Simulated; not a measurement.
# Decaying states in the gap of InGaP2

How good a tunnel barrier is InGaP2, and along which direction does it leak most?

Method: PBE DFT, plane waves, PAW files, in the first sound run; inputs show where later runs differ.

## 1. The structure

Symmetry: R3m, No. 160, trigonal system. The conventional cell has a = 4.055 Å, b = 4.055 Å, c = 19.903 Å, α = 90.00°, β = 90.00°, γ = 120.00°. In has 4 P at 2.52 to 2.58 Å nearest. Nearest to Ga lie 4 P at 2.38 to 2.45 Å. Nearest to P lie 1 Ga at 2.38 Å and 3 In at 2.52 Å. Nearest to P lie 3 Ga at 2.45 Å and 1 In at 2.58 Å. Farther neighbours are not listed.

## 2. Band edges

The energy window and the wavevectors of the next steps follow from the band edges, so these are searched first, off the mesh as well.

Contents of input.yaml:

```yaml
crystal:
  lattice:
    - [2.0273717651, 1.1705036343, 6.6343427726]
    - [-2.0273717651, 1.1705036343, 6.6343427726]
    - [0.0, -2.3410072687, 6.6343427726]
  atoms:
    - { symbol: In, position: [0.499753, 0.499753, 0.499753] }
    - { symbol: Ga, position: [0.999781, 0.999781, 0.999781] }
    - { symbol: P, position: [0.880425, 0.880425, 0.880425] }
    - { symbol: P, position: [0.370042, 0.370042, 0.370042] }
kpoints:
  mp_grid: { grid: [7, 7, 7] }
  band_path: { path: [VBM, CBM], npoints: 30 }
scf:
  occupations: { method: fixed }
hamiltonian:
  xc: pbe
output:
  eigenvalues: true
```

Command:

```console
$ dft run input.yaml --threads 2 --pin off --max-ram 4096MiB --backend cpu --events-out ev --progress --plain --runs-dir out
```

Numbers of over 12 decimals in the logs are rounded to 6 here.

What it wrote:

```text
basis.fft_grid_basis auto: the FFT boxes are laid along the combinations [[1, 0, -1], [0, 1, -1], [0, 0, 1]] of the cell's own vectors, 4.055, 4.055 and 7.035 Å long. The dense box has 30×30×48 points. Along the cell's own vectors, as sized, it would have 48×48×48, 2.56 times as many. Of the 6 symmetry operations that the crystal satisfies within crystal.symmetry.tolerance (time reversal apart; of a slab, those that  [...]
Engine: dft, aarch64-unknown-linux-gnu
Pseudopotentials: kind: paw
Pseudopotential: In, paw, valence charge 13, recommended cutoff 420 eV (normal), In.paw
Pseudopotential: Ga, paw, valence charge 13, recommended cutoff 420 eV (normal), Ga.paw
Pseudopotential: P, paw, valence charge 5, recommended cutoff 420 eV (normal), P.paw
Functional definition: PBE
  parameter kappa = 0.804
  parameter beta = 0.066725
  exchange = pbe_x(kappa = kappa, mu = beta*pi^2/3)
  correlation = pbe_c(beta = beta)
Crystal: 4 atoms, lattice volume = 94.462 Å³
Basis set: ecut = 420 eV, 1853 PW (Γ), FFT grids on a1−a3, a2−a3, a3
Bands: 22, of which v1, the nominal top of the filled ones, is band 18 counted from 1 (17 counted from 0)
Symmetry: 6 space group operations
Space group: R3m (ITA 160), of the structure as read, at distance tolerance 4.6e-5 Å
k-points: 44 of 343 (time reversal used)
Non-local potential: In, projectors of the file, l = 0: 2, l = 1: 2, l = 2: 2, l = 3: 2
Non-local potential: Ga, projectors of the file, l = 0: 2, l = 1: 2, l = 2: 3, l = 3: 1
Non-local potential: P, projectors of the file, l = 0: 2, l = 1: 2, l = 2: 2
PAW form: soft (Blöchl's): semilocal exchange-correlation on the pseudo side does not see the compensation charge
PAW one-centre angular grid: In, 590 points (default); XC on 64 Gauss nodes
PAW one-centre angular grid: Ga, 590 points (default); XC on 64 Gauss nodes
PAW one-centre angular grid: P, 110 points (default); XC on 64 Gauss nodes
Initial density: superposition of atomic densities (neutral atoms: chi_scale 0, normalization atom), corrected by the library's trained network
Initial wavefunctions: pseudopotential atomic-orbital guess
Functional: x = pbe(κ = 0.804, μ = 0.219515), c = pbe(β = 0.066725)
SCF iter   1: F=—  HF=-10893.421651 eV  |F-HF|=—  |Δ(HF+E_count)|=         —  Δρ=1.69e-3  dr2=6.64e-3  ethr=1.77e-3  ⟨swp⟩=5.2  Hψ=4101  notcnv=0  defer=81
preconditioner: auto → Resta (q_TF=auto, 2.323 Å⁻¹)  ε∞=3.9  [insulator: Δε(μ)=0.580 eV  Ē_g=13.444 eV  n_scr=22 (ndim 8)  ℏωp=22.9 eV  f_vac=0.020  ε∞_Penn≈3.9]
SCF iter   2: F=—  HF=-10893.416891 eV  |F-HF|=—  |Δ(HF+E_count)|=   4.76e-3  Δρ=9.44e-4  dr2=1.28e-3  ethr=1.85e-5  ⟨swp⟩=2.7  Hψ=2244  notcnv=0  defer=88
SCF iter   3: F=—  HF=-10893.416731 eV  |F-HF|=—  |Δ(HF+E_count)|=   1.61e-4  Δρ=4.02e-4  dr2=2.63e-4  ethr=3.54e-6  ⟨swp⟩=2.0  Hψ=1850  notcnv=0  defer=88
SCF iter   4: F=—  HF=-10893.416752 eV  |F-HF|=—  |Δ(HF+E_count)|=   2.12e-5  Δρ=1.85e-4  dr2=5.03e-5  ethr=7.30e-7  ⟨swp⟩=2.0  Hψ=1806  notcnv=0  defer=86
SCF iter   5: F=—  HF=-10893.416784 eV  |F-HF|=—  |Δ(HF+E_count)|=   3.26e-5  Δρ=7.52e-5  dr2=8.10e-6  ethr=1.40e-7  ⟨swp⟩=3.0  Hψ=1821  notcnv=0  defer=82
SCF iter   6: F=—  HF=-10893.416796 eV  |F-HF|=—  |Δ(HF+E_count)|=   1.16e-5  Δρ=2.32e-5  dr2=7.55e-7  ethr=2.25e-8  ⟨swp⟩=2.0  Hψ=1761  notcnv=0  defer=84
SCF iter   7: F=-10893.416797 eV  HF=-10893.416797 eV  |F-HF|=2.93e-8  |Δ(HF+E_count)|=   1.34e-6  Δρ=6.81e-6  dr2=5.84e-8  ethr=2.78e-10  ⟨swp⟩=6.0  Hψ=5442  notcnv=0
SCF 1 converged in 7 iterations: F = -10893.416797 eV  dr2 = 5.84e-8
  greatest PAW one-centre occupation: 0.994 electrons in one spin orbital (limit 2), on the Ga atom at site 1 (counted from 0), in its partial waves of l = 2
NSCF: frozen V_eff on 32 k-points
NSCF: frozen V_eff on 32 k-points
[...]
SCF converged after 7 iterations
Free energy (F): -10893.416797 eV
Harris-Foulkes:  -10893.416797 eV  (|F-HF|=2.93e-8)
Internal energy: -10893.416797 eV  (E = F + TS)
E sigma→0 (E₀):  -10893.416797 eV
Fermi energy:    6.640882 eV
--- Per-component energies (eV) ---
  E_band       = -124.813836
  E_kinetic    = 497.506217
  E_local      = -3665.217196  (includes V_loc(G=0)·N_el)
  E_nonlocal   = 860.371472
  E_hartree    = 1596.115623
  E_xc         = -406.116903
  E_vxc        = -277.226842  (∫ρ·V_xc dr)
  E_paw        = -7284.156016  (= ΣΔE_a)
  E_vpaw       = -732.483720  (= ΣTr[D̂ρ^β])
  E_aug_tail   = -0.000079  (compensation charges beyond the density's cutoff)
  E_ewald      = -2491.919914
  E_smearing   = -0.000000  (= −TS)
  E_closure    = -0.000000  (closes the sum)
  Σ components = -10893.416797   (vs F -10893.416797, Δ=0.00e0)
--- Band table (eV; the first three rows and the last of 44) ---
  k-point 0: bands = [... 14 lower, 5.4824, 6.4664, 6.6409, 6.6409, 7.1935, 8.2468, 10.4577, 10.4577]
  k-point 1: bands = [... 14 lower, 5.0914, 5.2511, 6.2010, 6.2435, 8.4282, 9.1702, 10.2100, 10.9585]
  k-point 2: bands = [... 14 lower, 3.3365, 4.8338, 5.3377, 5.5606, 8.8440, 9.6323, 10.1918, 11.8231]
  k-point 43: bands = [... 14 lower, 4.6138, 5.3028, 5.4685, 6.1404, 8.7552, 9.7608, 10.1390, 11.2875]
```

It took 11 s on 2 threads of Arm Neoverse V2, shared host; peak memory 0.36 GiB; 22 s of CPU time.

The column dr2 measures how far the density is from self-consistency, as an energy; F and HF (Harris–Foulkes) agree once it is small.

This step gave:

| Quantity | Value |
| --- | --- |
| free energy | -10893.4168 eV |
| Fermi energy | 6.641 eV |
| gap on the k-mesh | 0.5526 eV |
| gap on path | 0.5526 eV, by band count; negative where bands overlap |
| direct gap on path | 0.5526 eV |
| edge places on path | 0, 0 1/A along the path |

Levels at VBM (eV): -6.07, -1.16, -1.16, -0.17, 0.00, 0.00, 0.55, 1.61, 3.82, 3.82.

The searched edges give 0.553 eV, as on the mesh.

## 3. Decaying states in the gap

This step: PBE DFT, plane waves, PAW files; complex bands by layer matching along the plane's normal.

The same crystal is laid in a cell whose first two vectors span the (001) plane (indices of the standard conventional cell, whose axes can be ordered otherwise than in the bulk input). At fixed energy and wavevector in the plane the solver finds all kz, real and complex. A few wavevectors are listed, (0, 0) and (0.5, 0) in units of the plane's reciprocal vectors; the slowest state needn't be among them.

Contents of input.yaml:

```yaml
crystal:
  lattice:
    - [4.0547435302, 0.0, 0.0]
    - [2.0273717651, 3.511510903, 0.0]
    - [2.0273717651, 1.1705036343, 6.6343427726]
  atoms:
    - { symbol: In, position: [0.499753, 0.499753, 0.500741] }
    - { symbol: Ga, position: [0.999781, 0.999781, 0.000657] }
    - { symbol: P, position: [0.880425, 0.880425, 0.358725] }
    - { symbol: P, position: [0.370042, 0.370042, 0.889874] }
kpoints:
  mp_grid: { grid: [7, 7, 7] }
scf:
  occupations: { method: fixed }
hamiltonian:
  xc: pbe
output:
  eigenvalues: true
  transmission:
    leads: [[0, 0]]
    kpoints: [[0.0, 0.0], [0.5, 0.0]]
    e_range: [-1.0, 1.55]
    de: 0.06
```

What it wrote:

```text
[...]
Crystal: 4 atoms, lattice volume = 94.462 Å³
Basis set: ecut = 420 eV, 1853 PW (Γ)
Bands: 22, of which v1, the nominal top of the filled ones, is band 18 counted from 1 (17 counted from 0)
Symmetry: 6 space group operations
[...]
k-points: 44 of 343 (time reversal used)
[...]
SCF iter   1: F=—  HF=-10893.421535 eV  |F-HF|=—  |Δ(HF+E_count)|=         —  Δρ=1.68e-3  dr2=6.61e-3  ethr=1.77e-3  ⟨swp⟩=5.2  Hψ=4108  notcnv=0  defer=83
[...]
SCF iter   7: F=-10893.416797 eV  HF=-10893.416797 eV  |F-HF|=2.94e-8  |Δ(HF+E_count)|=   1.31e-6  Δρ=6.70e-6  dr2=5.67e-8  ethr=2.78e-10  ⟨swp⟩=6.0  Hψ=5483  notcnv=0
SCF 1 converged in 7 iterations: F = -10893.416797 eV  dr2 = 5.67e-8
[...]
transmission: 9 of 18 steps passed
transmission: 18 of 18 steps passed
SCF converged after 7 iterations
Free energy (F): -10893.416797 eV
[...]
Internal energy: -10893.416797 eV  (E = F + TS)
E sigma→0 (E₀):  -10893.416797 eV
Fermi energy:    6.640882 eV
[...]
--- Band table (eV; the first three rows and the last of 44) ---
  k-point 0: bands = [... 14 lower, 5.4824, 6.4664, 6.6409, 6.6409, 7.1935, 8.2468, 10.4577, 10.4577]
  k-point 1: bands = [... 14 lower, 5.5122, 5.7466, 6.5787, 6.5787, 7.5245, 8.4781, 10.5462, 10.5462]
  k-point 2: bands = [... 14 lower, 5.5918, 5.5918, 6.4302, 6.4302, 7.7047, 8.8414, 10.7454, 10.7454]
  k-point 43: bands = [... 14 lower, 3.2556, 3.6475, 4.6035, 4.8611, 8.9851, 9.3850, 11.0640, 11.5610]
--- Transmission ---
  basis      : 121 plane waves across, 9 finite elements along
  points     : 2, as listed
  energies   : 43 from -1.000000 to 1.520000 eV about the Fermi level, 0.060000 eV apart; the leads are filled to 0.276302 eV, and channels, transmission and decay are at 0.260000 eV
  crystal 0  : P2In1Ga1, at the sites [0, 0], period 6.6343 Å: whole cells are its period
    offset         : up to 0.0000 Å between an atom of the period and one for which it stands
    channels       : 0.000000e0 a spin
    conductance    : none, the energies end too early or step too widely for 300 K: set another output.transmission.e_range or a lower de, or, where they end at an eighth of basis.ecutwfc, a higher one
    slowest decay  : 0.0558 /Å at (0.0000, 0.0000)
```

Elapsed: 14 s, on 2 threads; peak memory 0.41 GiB; 21 s of CPU time.

This step gave:

| Property | Result |
| --- | --- |
| level to which the leads are filled | 0.2763 eV from the Fermi level |
| decay constant at the filling level, zone centre | 0.05583 Å⁻¹ |
| decay constant at the filling level, slowest listed point | 0.0558 Å⁻¹ |

K parallel (0, 0); values up to 1.5 1/Å, a degenerate pair printed once or twice; energies at which all values exceed this have no row. The Im kz of the slowest decaying states by energy, zero at the highest filled level on the SCF mesh:

| energy (eV) | decay 1 (Å⁻¹) | decay 2 (Å⁻¹) | decay 3 (Å⁻¹) | decay 4 (Å⁻¹) |
| --- | --- | --- | --- | --- |
| -1.00 | 1.17 | 1.19 | 1.33 | - |
| -0.82 | 0.152 | 1.12 | 1.18 | 1.36 |
| -0.64 | 0.171 | 1.07 | 1.16 | 1.40 |
| -0.46 | 0.120 | 1.01 | 1.14 | 1.45 |
| -0.28 | 0.955 | 1.13 | - | - |
| -0.10 | 0.0320 | 0.894 | 1.11 | - |
| 0.02 | 0.0477 | 0.0742 | 0.851 | 1.10 |
| 0.08 | 0.0520 | 0.144 | 0.829 | 1.09 |
| 0.26 | 0.0558 | 0.244 | 0.761 | 1.08 |
| 0.44 | 0.0437 | 0.299 | 0.688 | 1.06 |
| 0.62 | 0.335 | 0.605 | 1.04 | 1.43 |
| 0.80 | 0.361 | 0.508 | 1.02 | 1.39 |
| 0.98 | 0.380 | 0.382 | 1.00 | 1.35 |
| 1.16 | 0.108 | 0.237 | 0.393 | 0.981 |
| 1.34 | 0.149 | 0.288 | 0.401 | 0.961 |
| 1.52 | 0.0795 | 0.337 | 0.406 | 0.940 |

K parallel (0, 0). Table of Re kz of states that move upwards by energy, zero at the highest filled level on the SCF mesh:

| energy (eV) | channel 1 (Å⁻¹) | channel 2 (Å⁻¹) | channel 3 (Å⁻¹) |
| --- | --- | --- | --- |
| -1.00 | -0.149 | 0.341 | 0.341 |
| -0.94 | -0.141 | - | - |
| -0.88 | -0.133 | - | - |
| -0.82 | -0.126 | - | - |
| -0.70 | -0.109 | - | - |
| -0.64 | -0.101 | - | - |
| -0.58 | -0.0923 | - | - |
| -0.52 | -0.0835 | - | - |
| -0.46 | -0.0742 | - | - |
| -0.40 | -0.0644 | - | - |
| -0.34 | -0.393 | -0.393 | -0.0538 |
| -0.28 | -0.330 | -0.330 | -0.0418 |
| -0.16 | -0.228 | -0.228 | - |
| -0.10 | -0.175 | -0.175 | - |
| -0.04 | -0.107 | -0.107 | - |
| 0.02 | - | - | - |
| 0.08 | - | - | - |
| 0.14 | - | - | - |
| 0.20 | - | - | - |
| 0.32 | - | - | - |
| 0.38 | - | - | - |
| 0.44 | - | - | - |
| 0.50 | - | - | - |
| 0.56 | 0.0130 | - | - |
| 0.62 | 0.0418 | - | - |
| 0.68 | 0.0619 | - | - |
| 0.80 | 0.102 | - | - |
| 0.86 | 0.125 | - | - |
| 0.92 | 0.153 | - | - |
| 0.98 | 0.190 | - | - |
| 1.04 | 0.243 | - | - |
| 1.10 | 0.327 | - | - |
| 1.16 | - | - | - |
| 1.22 | - | - | - |
| 1.34 | - | - | - |
| 1.40 | - | - | - |
| 1.46 | - | - | - |
| 1.52 | - | - | - |

K parallel (0.5, 0); values up to 1.5 1/Å, a degenerate pair printed once or twice; energies at which all values exceed this have no row. The Im kz of the slowest decaying states by energy, zero at the highest filled level on the SCF mesh:

| energy (eV) | decay 1 (Å⁻¹) | decay 2 (Å⁻¹) | decay 3 (Å⁻¹) | decay 4 (Å⁻¹) |
| --- | --- | --- | --- | --- |
| -1.00 | 0.0568 | 0.264 | 0.894 | - |
| -0.88 | 0.0872 | 0.144 | 0.266 | 0.875 |
| -0.76 | 0.107 | 0.200 | 0.267 | 0.855 |
| -0.64 | 0.121 | 0.240 | 0.268 | 0.835 |
| -0.52 | 0.132 | 0.267 | 0.270 | 0.814 |
| -0.40 | 0.140 | 0.266 | 0.295 | 0.793 |
| -0.22 | 0.148 | 0.263 | 0.324 | 0.760 |
| -0.10 | 0.152 | 0.260 | 0.340 | 0.738 |
| 0.02 | 0.153 | 0.256 | 0.353 | 0.715 |
| 0.14 | 0.154 | 0.252 | 0.364 | 0.691 |
| 0.26 | 0.152 | 0.247 | 0.374 | 0.666 |
| 0.38 | 0.150 | 0.241 | 0.382 | 0.640 |
| 0.50 | 0.145 | 0.234 | 0.389 | 0.613 |
| 0.62 | 0.139 | 0.226 | 0.395 | 0.585 |
| 0.74 | 0.130 | 0.217 | 0.400 | 0.556 |
| 0.92 | 0.111 | 0.201 | 0.405 | 0.507 |
| 1.04 | 0.0927 | 0.189 | 0.407 | 0.473 |
| 1.16 | 0.0632 | 0.175 | 0.409 | 0.435 |
| 1.28 | 0.159 | 0.393 | 0.410 | - |
| 1.40 | 0.139 | 0.346 | 0.410 | - |
| 1.52 | 0.114 | 0.294 | 0.409 | - |

At the listed wavevectors the last open channel is at -0.04 eV and the next at +0.56 eV on the grid. At +0.26 eV, the grid energy nearest the filling level (the middle of the gap on the SCF mesh), the slowest state at the listed wavevectors decays with κ = 0.0558 Å⁻¹, its amplitude falling by e over 18 Å. Through 1 nm of this crystal that state's transmission falls by exp(−2 × 0.0558 Å⁻¹ × 10 Å) = 0.33.

## 4. Decay over the two-dimensional zone

The listed points could miss the slowest state, so one energy near mid-gap is solved on a mesh of 12×12.

Changes to input.yaml since step 3:

```diff
@@ -18,6 +18,2 @@
   eigenvalues: true
-  transmission:
-    leads: [[0, 0]]
-    kpoints: [[0.0, 0.0], [0.5, 0.0]]
-    e_range: [-1.0, 1.55]
-    de: 0.06
+  transmission: { leads: [[0, 0]], kmesh: [12, 12], e_range: [0.28, 0.29], de: 0.05 }
```

What it wrote:

```text
[...]
Crystal: 4 atoms, lattice volume = 94.462 Å³
Basis set: ecut = 420 eV, 1853 PW (Γ)
Bands: 22, of which v1, the nominal top of the filled ones, is band 18 counted from 1 (17 counted from 0)
Symmetry: 6 space group operations
[...]
k-points: 44 of 343 (time reversal used)
[...]
SCF iter   1: F=—  HF=-10893.421535 eV  |F-HF|=—  |Δ(HF+E_count)|=         —  Δρ=1.68e-3  dr2=6.61e-3  ethr=1.77e-3  ⟨swp⟩=5.2  Hψ=4108  notcnv=0  defer=83
[...]
SCF iter   7: F=-10893.416797 eV  HF=-10893.416797 eV  |F-HF|=2.94e-8  |Δ(HF+E_count)|=   1.31e-6  Δρ=6.70e-6  dr2=5.67e-8  ethr=2.78e-10  ⟨swp⟩=6.0  Hψ=5483  notcnv=0
SCF 1 converged in 7 iterations: F = -10893.416797 eV  dr2 = 5.67e-8
[...]
transmission: 36 of 171 steps passed
transmission: 72 of 171 steps passed
[...]
transmission: 171 of 171 steps passed
SCF converged after 7 iterations
Free energy (F): -10893.416797 eV
[...]
Internal energy: -10893.416797 eV  (E = F + TS)
E sigma→0 (E₀):  -10893.416797 eV
Fermi energy:    6.640882 eV
[...]
--- Band table (eV; the first three rows and the last of 44) ---
  k-point 0: bands = [... 14 lower, 5.4824, 6.4664, 6.6409, 6.6409, 7.1935, 8.2468, 10.4577, 10.4577]
  k-point 1: bands = [... 14 lower, 5.5122, 5.7466, 6.5787, 6.5787, 7.5245, 8.4781, 10.5462, 10.5462]
  k-point 2: bands = [... 14 lower, 5.5918, 5.5918, 6.4302, 6.4302, 7.7047, 8.8414, 10.7454, 10.7454]
  k-point 43: bands = [... 14 lower, 3.2556, 3.6475, 4.6035, 4.8611, 8.9851, 9.3850, 11.0640, 11.5610]
--- Transmission ---
  basis      : 121 plane waves across, 9 finite elements along
  points     : 19, standing for a mesh of 12 x 12
  energies   : 1 from 0.280000 to 0.280000 eV about the Fermi level; the leads are filled to 0.276302 eV, and channels, transmission and decay are at 0.280000 eV
  crystal 0  : P2In1Ga1, at the sites [0, 0], period 6.6343 Å: whole cells are its period
[...]
channels       : 0.000000e0 a spin
    conductance    : none, crystal 0 has no channel at the energies, or these end too early or step too widely for 300 K: set another output.transmission.e_range or a lower de, or, where they end at an eighth of basis.ecutwfc, a higher one
    slowest decay  : 0.0554 /Å at (0.0000, 0.0000)
```

It took 12 s on 2 threads; peak memory 0.48 GiB; 23 s of CPU time.

Numbers from this step:

```yaml
least_decay_constant_on_the_mesh: 0.0554 Å⁻¹
```

Slowest decay constant (1/Å; 0 where a channel is open) over k1 and k2. At 0.2800 eV from the Fermi level.

Values, 12 rows by 12 columns:
```
0.236 0.251 0.260 0.260 0.251 0.236 0.155 0.215 0.240 0.240 0.215 0.155
0.254 0.260 0.265 0.260 0.254 0.215 0.158 0.197 0.210 0.197 0.158 0.215
0.260 0.260 0.260 0.260 0.240 0.197 0.157 0.172 0.172 0.157 0.197 0.240
0.254 0.251 0.254 0.240 0.210 0.172 0.145 0.140 0.145 0.172 0.210 0.240
0.236 0.236 0.215 0.197 0.172 0.140 0.116 0.116 0.140 0.172 0.197 0.215
0.152 0.155 0.158 0.157 0.145 0.116 0.055 0.116 0.145 0.157 0.158 0.155
0.236 0.215 0.197 0.172 0.140 0.116 0.116 0.140 0.172 0.197 0.215 0.236
0.254 0.240 0.210 0.172 0.145 0.140 0.145 0.172 0.210 0.240 0.254 0.251
0.260 0.240 0.197 0.157 0.172 0.172 0.157 0.197 0.240 0.260 0.260 0.260
0.254 0.215 0.158 0.197 0.210 0.197 0.158 0.215 0.254 0.260 0.265 0.260
0.236 0.155 0.215 0.240 0.240 0.215 0.155 0.236 0.251 0.260 0.260 0.251
0.152 0.236 0.254 0.260 0.254 0.236 0.152 0.236 0.254 0.260 0.254 0.236
```
Columns: k1 (b1) from -0.5 to 0.417; rows upwards: k2 (b2) from -0.5 to 0.417.

The least value on the mesh is 0.0554 Å⁻¹ at +0.28 eV. At that energy the listed points give about 0.0552 Å⁻¹ by interpolation, so the mesh holds no clearly slower state.

(Part 1 of 2 ends here.)

[Logs are printed without paths, hosts, clocks, repeated set-up lines and the standing remarks that a program may print on its own settings, such as how far it seeks lower states.]

[Hosts, paths, dates, database ids (printed as entryN), source tags and the programs' standing remarks are cut or masked in the printed files.]
